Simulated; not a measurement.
# How CdTe (F-43m) expands on warming

Aim: the lattice, expansion, heat capacity and bulk modulus of CdTe as it warms.

Calculated with an electronic-structure code; DFT RPBE, scalar-relativistic, plane waves, PAW.

Report form: the programs' logs are mostly left out.

The database entry behind the starting cell differs from later determinations by our own check (an axis about 1.1 % short against later determinations), so it need not match the best structure at ambient conditions.

## Step 1: The structure

It takes space group F-43m (No. 216, cubic). The conventional cell has a = 6.410 Å, b = 6.410 Å, c = 6.410 Å, α = 90.00°, β = 90.00°, γ = 90.00°. Nearest to Cd lie 4 Te at 2.78 Å. Nearest to Te lie 4 Cd at 2.78 Å. Farther neighbours and most contacts between anions are not listed.

## Step 2: A first coarse run

Before spending time, one coarse run tells the gap and the pressure of the starting cell.

The input, input.yaml:

```yaml
crystal:
  lattice:
    - [0.0, 3.205, 3.205]
    - [3.205, 0.0, 3.205]
    - [3.205, 3.205, 0.0]
  atoms:
    - { symbol: Cd, position: [0.0, 0.0, 0.0] }
    - { symbol: Te, position: [0.25, 0.25, 0.25] }
kpoints:
  mp_grid: { grid: [6, 6, 6] }
hamiltonian:
  xc: rpbe
scf:
  occupations: { method: gaussian, width: 0.1 }
output:
  forces: true
  stress: true
  eigenvalues: true
```

The run is started by

```bash
$ dft run input.yaml --threads 4 --pin off --max-ram 8192MiB --backend cpu --events-out ev --progress --plain --runs-dir out
```

Elapsed: 1.2 s, on 4 threads of Arm Neoverse V2, shared host; peak memory 0.34 GiB; 2.6 s of CPU time.

This step gave:

| Property | Result |
| --- | --- |
| pressure | 6.009 GPa |
| gap on the k-mesh | 1.025 eV |
| volume per atom | 32.92 Å³ |

The start is under 6.0 GPa at this level and looks like an insulator or semiconductor on this mesh.

## Step 3: Relaxation

The vibrations must be taken about the equilibrium of this functional, not about the starting cell, so the structure is relaxed.

input.yaml, the sections that differ from step 2:

```yaml
kpoints:
  mp_grid: { grid: [8, 8, 8] }
scf:
  occupations: { method: gaussian, width: 0.02 }
relax:
  adjacent_minimum: "off"
  f_tol: 0.005
  max_steps: 80
  cell: { stress_tol: 0.05 }
# crystal, hamiltonian, output: as in step 2
```

The job ended after 4.6 s (4 threads; peak memory 0.42 GiB; 15 s of CPU time).

Step by step:

| step | energy less that of the first step (eV) | largest force component (eV/Å) | pressure (GPa) | volume (Å³) |
| --- | --- | --- | --- | --- |
| 1 | 0.0000 | 0.0000 | 5.99 | 65.84 |
| 2 | -0.1612 | 0.0000 | -0.04 | 75.95 |
| 3* | -0.1629 | 0.0000 | -0.05 | 75.95 |

Relaxation steps marked * repeat the geometry before them on a plane-wave basis chosen anew for their cell, so energy and pressure can jump there.

The run keeps the 24 symmetry operations that it works with, so distortions that break them were not tested.

| conventional cell, symmetrised | before | after | change |
| --- | --- | --- | --- |
| a (Å) | 6.410 | 6.722 | +4.9 % |
| b (Å) | 6.410 | 6.722 | +4.9 % |
| c (Å) | 6.410 | 6.722 | +4.9 % |
| volume (Å³/atom) | 32.92 | 37.98 | +15.3 % |

Final coordinates:

```
Cd Te
1.0
     0.00000    3.36124    3.36124
     3.36124    0.00000    3.36124
     3.36124    3.36124    0.00000
Cd Te
1 1
Direct
  0.00000 0.00000 0.00000
  0.25000 0.25000 0.25000
```

This step gave:

```
pressure          : -0.04973 GPa
gap on the k-mesh : 0.5992 eV
volume per atom   : 37.98 Å³
```

The relaxation ends with a pressure of -0.05 GPa.

## Step 4: A second relaxation

The relaxation is run once more from where the first one ended, as the script does after a large change of volume or of the gap, with mesh and occupations reviewed.

input.yaml, the sections that differ from step 3:

```yaml
crystal:
  lattice:
    - [0.0, 3.36124375, 3.36124375]
    - [3.36124375, 0.0, 3.36124375]
    - [3.36124375, 3.36124375, 0.0]
  atoms:
    - { symbol: Cd, position: [0.0, 0.0, 0.0] }
    - { symbol: Te, position: [0.25, 0.25, 0.25] }
kpoints:
  mp_grid: { grid: [10, 10, 10] }
# hamiltonian, scf, output, relax: as in step 3
```

The job ended after 4.5 s (4 threads; peak memory 0.45 GiB).

Little changed from the start: no atom moved by 0.005 Å and no cell edge by 0.1 %.

Numbers from this step:

```yaml
pressure: -0.04964 GPa
gap_on_the_k_mesh: 0.5995 eV
```

## Step 5: Tight relaxation

The relaxation is repeated with tighter thresholds on force and stress, since phonons are sensitive to what is left; a change of mesh or smearing in the input moves the cell too.

input.yaml, the sections that differ from step 4:

```yaml
scf:
  occupations: { method: fixed }
relax:
  adjacent_minimum: "off"
  f_tol: 0.001
  max_steps: 60
  cell: { stress_tol: 0.01 }
# crystal, kpoints, hamiltonian, output: as in step 4
```

The job ended after 6.8 s (4 threads; peak memory 0.44 GiB; 24 s of CPU time).

Little changed from the start: no atom moved by 0.005 Å and no cell edge by 0.1 %.

This step gave:

| Property | Result |
| --- | --- |
| pressure | 0.005603 GPa |
| gap on the k-mesh | 0.6047 eV |
| volume per atom | 37.91 Å³ |

The residual pressure is 0.0056 GPa, small enough for phonons.

## Step 6: Phonons on strained cells

The study relaxes the crystal at several strains, solves the phonons on some of them and minimises the free energy at each temperature (static energy, vibrations, the electrons in a metal, and PV under a set pressure); the q-mesh sets how far the force constants reach.

input.yaml, the sections that differ from step 5:

```yaml
crystal:
  lattice:
    - [0.0, 3.3591941847, 3.3591941847]
    - [3.3591941847, 0.0, 3.3591941847]
    - [3.3591941847, 3.3591941847, 0.0]
  atoms:
    - { symbol: Cd, position: [0.0, 0.0, 0.0] }
    - { symbol: Te, position: [0.25, 0.25, 0.25] }
output:
  eigenvalues: true
phonons:
  method: dfpt
  qmesh: [2, 2, 2]
  temperatures: { t_max: 800.0, t_step: 50 }
  thermal_expansion: {}
# kpoints, hamiltonian, scf: as in step 5
# relax: removed
```

Wall time 11 min (4 threads); peak memory 1.6 GiB.

This step gave:

| Quantity | Value |
| --- | --- |
| pressure | 0.003051 GPa |
| gap on the k-mesh | 0.6051 eV |
| volume expansion coefficient at 298 K | 31.02 1e-6/K |
| C_P at 298 K | 24.68 J/mol-atom/K |
| entropy at 298 K | 49.78 J/mol-atom/K |
| isothermal bulk modulus at 298 K | 27.54 GPa |
| Grüneisen parameter at 298 K | 0.8036 |
| volume at 298 K | 38.26 Å³/atom |
| principal linear expansion coefficients at 298 K | 10.34, 10.34, 10.34 1e-6/K |

Strained cells of the study; zero-point energy where phonons were solved; the pressures are stresses at a fixed cutoff and can carry an offset from the finite basis. Expansion cells, by row:

| cell | \|a\| (Å) | \|b\| (Å) | \|c\| (Å) | V (Å³/atom) | E - E_lowest (meV/atom) | pressure, compression positive (GPa) | gap (eV) | zero-point energy (meV/atom) |
| --- | --- | --- | --- | --- | --- | --- | --- | --- |
| 1 | 4.751 | 4.751 | 4.751 | 37.91 | 0 | -0.008 | 0.6051 | - |
| 2 | 4.789 | 4.789 | 4.789 | 38.82 | 1.987 | -0.692 | 0.5367 | - |
| 3 | 4.713 | 4.713 | 4.713 | 37.01 | 2.112 | 0.758 | 0.6744 | - |
| 4 | 4.751 | 4.751 | 4.751 | 37.92 | 0.001 | -0.019 | 0.604 | 16.66 |
| 5 | 4.775 | 4.775 | 4.775 | 38.49 | 0.82 | -0.456 | 0.5611 | 16.32 |
| 6 | 4.787 | 4.787 | 4.787 | 38.78 | 1.813 | -0.663 | 0.5398 | 16.15 |
| 7 | 4.805 | 4.805 | 4.805 | 39.22 | 4.005 | -0.959 | 0.508 | 15.89 |
| 8 | 4.704 | 4.704 | 4.704 | 36.8 | 3.243 | 0.952 | 0.691 | - |
| 9 | 4.728 | 4.728 | 4.728 | 37.36 | 0.786 | 0.45 | 0.6473 | - |
| 10 | 4.832 | 4.832 | 4.832 | 39.89 | 8.829 | -1.373 | 0.4609 | - |

Quasi-harmonic; a, b, c are the run's own cell vectors. Expansion, by row:

| T (K) | a (Å) | b (Å) | c (Å) | alpha (deg) | beta (deg) | gamma (deg) | cell volume (Å³/cell) | alpha_a (1e-6/K) | alpha_b (1e-6/K) | alpha_c (1e-6/K) | alpha_V (1e-6/K) | C_P (J/mol-atom/K) | C_V (J/mol-atom/K) | S (J/mol-atom/K) | B_T (GPa) | B_S (GPa) | Grueneisen | extrapolation | fit error (1e-6/K) |
| --- | --- | --- | --- | --- | --- | --- | --- | --- | --- | --- | --- | --- | --- | --- | --- | --- | --- | --- | --- |
| 0 | 4.756 | 4.756 | 4.756 | 60 | 60 | 60 | 76.06 | 0 | 0 | 0 | 0 | 0 | 0 | 0 | 29.9 | 29.9 | - | 0 | 0 |
| 50 | 4.756 | 4.756 | 4.756 | 60 | 60 | 60 | 76.05 | 1.79 | 1.79 | 1.79 | 5.37 | 14.76 | 14.76 | 11.33 | 29.73 | 29.73 | 0.248 | 0 | 0.01 |
| 100 | 4.757 | 4.757 | 4.757 | 60 | 60 | 60 | 76.11 | 6.87 | 6.87 | 6.87 | 20.6 | 21.4 | 21.37 | 24.12 | 29.32 | 29.36 | 0.648 | 0 | 0.01 |
| 150 | 4.759 | 4.759 | 4.759 | 60 | 60 | 60 | 76.2 | 8.57 | 8.57 | 8.57 | 25.72 | 23.3 | 23.24 | 33.22 | 28.88 | 28.96 | 0.733 | 0 | 0.01 |
| 200 | 4.761 | 4.761 | 4.761 | 60 | 60 | 60 | 76.3 | 9.4 | 9.4 | 9.4 | 28.19 | 24.07 | 23.96 | 40.04 | 28.43 | 28.55 | 0.768 | 0 | 0.01 |
| 250 | 4.763 | 4.763 | 4.763 | 60 | 60 | 60 | 76.41 | 9.93 | 9.93 | 9.93 | 29.8 | 24.45 | 24.31 | 45.46 | 27.98 | 28.14 | 0.789 | 0 | 0.02 |
| 298.1 | 4.765 | 4.765 | 4.765 | 60 | 60 | 60 | 76.52 | 10.34 | 10.34 | 10.34 | 31.02 | 24.68 | 24.5 | 49.78 | 27.54 | 27.75 | 0.804 | 0 | 0.02 |
| 300 | 4.766 | 4.766 | 4.766 | 60 | 60 | 60 | 76.53 | 10.35 | 10.35 | 10.35 | 31.06 | 24.68 | 24.5 | 49.94 | 27.53 | 27.73 | 0.804 | 0 | 0.02 |
| 350 | 4.768 | 4.768 | 4.768 | 60 | 60 | 60 | 76.65 | 10.72 | 10.72 | 10.72 | 32.17 | 24.84 | 24.62 | 53.76 | 27.07 | 27.32 | 0.817 | 0 | 0.03 |
| 400 | 4.771 | 4.771 | 4.771 | 60 | 60 | 60 | 76.78 | 11.07 | 11.07 | 11.07 | 33.22 | 24.97 | 24.69 | 57.08 | 26.62 | 26.92 | 0.828 | 0 | 0.03 |
| 450 | 4.773 | 4.773 | 4.773 | 60 | 60 | 60 | 76.9 | 11.41 | 11.41 | 11.41 | 34.24 | 25.07 | 24.75 | 60.03 | 26.17 | 26.51 | 0.839 | 0 | 0.03 |
| 500 | 4.776 | 4.776 | 4.776 | 60 | 60 | 60 | 77.04 | 11.76 | 11.76 | 11.76 | 35.27 | 25.16 | 24.79 | 62.67 | 25.72 | 26.11 | 0.849 | 0 | 0.02 |
| 550 | 4.779 | 4.779 | 4.779 | 60 | 60 | 60 | 77.18 | 12.1 | 12.1 | 12.1 | 36.3 | 25.24 | 24.81 | 65.07 | 25.28 | 25.71 | 0.859 | 0 | 0.02 |
| 600 | 4.782 | 4.782 | 4.782 | 60 | 60 | 60 | 77.32 | 12.45 | 12.45 | 12.45 | 37.36 | 25.32 | 24.84 | 67.27 | 24.83 | 25.31 | 0.87 | 0 | 0.02 |
| 650 | 4.785 | 4.785 | 4.785 | 60 | 60 | 60 | 77.47 | 12.82 | 12.82 | 12.82 | 38.45 | 25.4 | 24.85 | 69.3 | 24.38 | 24.92 | 0.88 | 0 | 0.03 |
| 700 | 4.788 | 4.788 | 4.788 | 60 | 60 | 60 | 77.62 | 13.19 | 13.19 | 13.19 | 39.58 | 25.48 | 24.87 | 71.19 | 23.94 | 24.53 | 0.89 | 0 | 0.04 |
| 750 | 4.791 | 4.791 | 4.791 | 60 | 60 | 60 | 77.77 | 13.58 | 13.58 | 13.58 | 40.74 | 25.57 | 24.88 | 72.95 | 23.5 | 24.14 | 0.901 | 0 | 0.07 |
| 800 | 4.795 | 4.795 | 4.795 | 60 | 60 | 60 | 77.93 | 13.99 | 13.99 | 13.99 | 41.96 | 25.65 | 24.89 | 74.6 | 23.05 | 23.76 | 0.912 | 0 | 0.11 |

The expansion coefficient by temperature; values in 1e-6/K:

| temperature (K) | volume | principal 1 |
| --- | --- | --- |
| 0 | 0 | 0 |
| 50 | 5.37 | 1.79 |
| 100 | 20.6 | 6.87 |
| 150 | 25.7 | 8.57 |
| 200 | 28.2 | 9.4 |
| 250 | 29.8 | 9.93 |
| 298 | 31.0 | 10.3 |
| 300 | 31.1 | 10.3 |
| 350 | 32.2 | 10.7 |
| 400 | 33.2 | 11.1 |
| 450 | 34.2 | 11.4 |
| 500 | 35.3 | 11.8 |
| 550 | 36.3 | 12.1 |
| 600 | 37.4 | 12.4 |
| 650 | 38.5 | 12.8 |
| 700 | 39.6 | 13.2 |
| 750 | 40.7 | 13.6 |
| 800 | 42.0 | 14.0 |

At 298 K the volume expansion is 31.0 × 10⁻⁶/K and B_T is 27.5 GPa. The program raised the cutoff to 487.2 eV by itself: with no cutoff typed, the study takes about 1.16 times the default for its relaxations and scales it with the volume for the phonons.

## Step 7: Summary of results

```
settings of these figures                        : RPBE, 487.2 eV, k 10×10×10, q 2×2×2
volume expansion coefficient at 298 K            : 31.02 1e-6/K
C_P at 298 K                                     : 24.68 J/mol-atom/K
entropy at 298 K                                 : 49.78 J/mol-atom/K
isothermal bulk modulus at 298 K                 : 27.54 GPa
Grüneisen parameter at 298 K                     : 0.8036
volume at 298 K                                  : 38.26 Å³/atom
principal linear expansion coefficients at 298 K : 10.34, 10.34, 10.34 1e-6/K
```

**Reading.** Near room temperature CdTe expands by 31.0 × 10⁻⁶/K in volume by RPBE, with C_P = 24.7 J/(mol K) per mole of atoms and B_T = 27.5 GPa. C_P at room temperature is 99 % of the classical 3R an atom. The interpolation has no quadrupole term, so branches near the zone centre are less sure, since this crystal has sites that are not centres of inversion. The PAW files were made for PBE and are used here under another functional, for which the program regenerates the frozen cores. The cell of these runs is 15 % larger in volume than the database cell; frequencies and all that rests on them shift with it.

[Logs are printed without paths, hosts, clocks, repeated set-up lines and the standing remarks that a program may print on its own settings, such as how far it seeks lower states.]

[Hosts, paths, dates, database ids (printed as entryN), source tags and the programs' standing remarks are cut or masked in the printed files.]

[A step with changed settings may run another functional than the one named; its input shows which.]

[Pressures of single members of a volume series are the stress at the run's cutoff; with an incomplete basis they can lie off −dE/dV of the same runs, and they are not shown converged.]
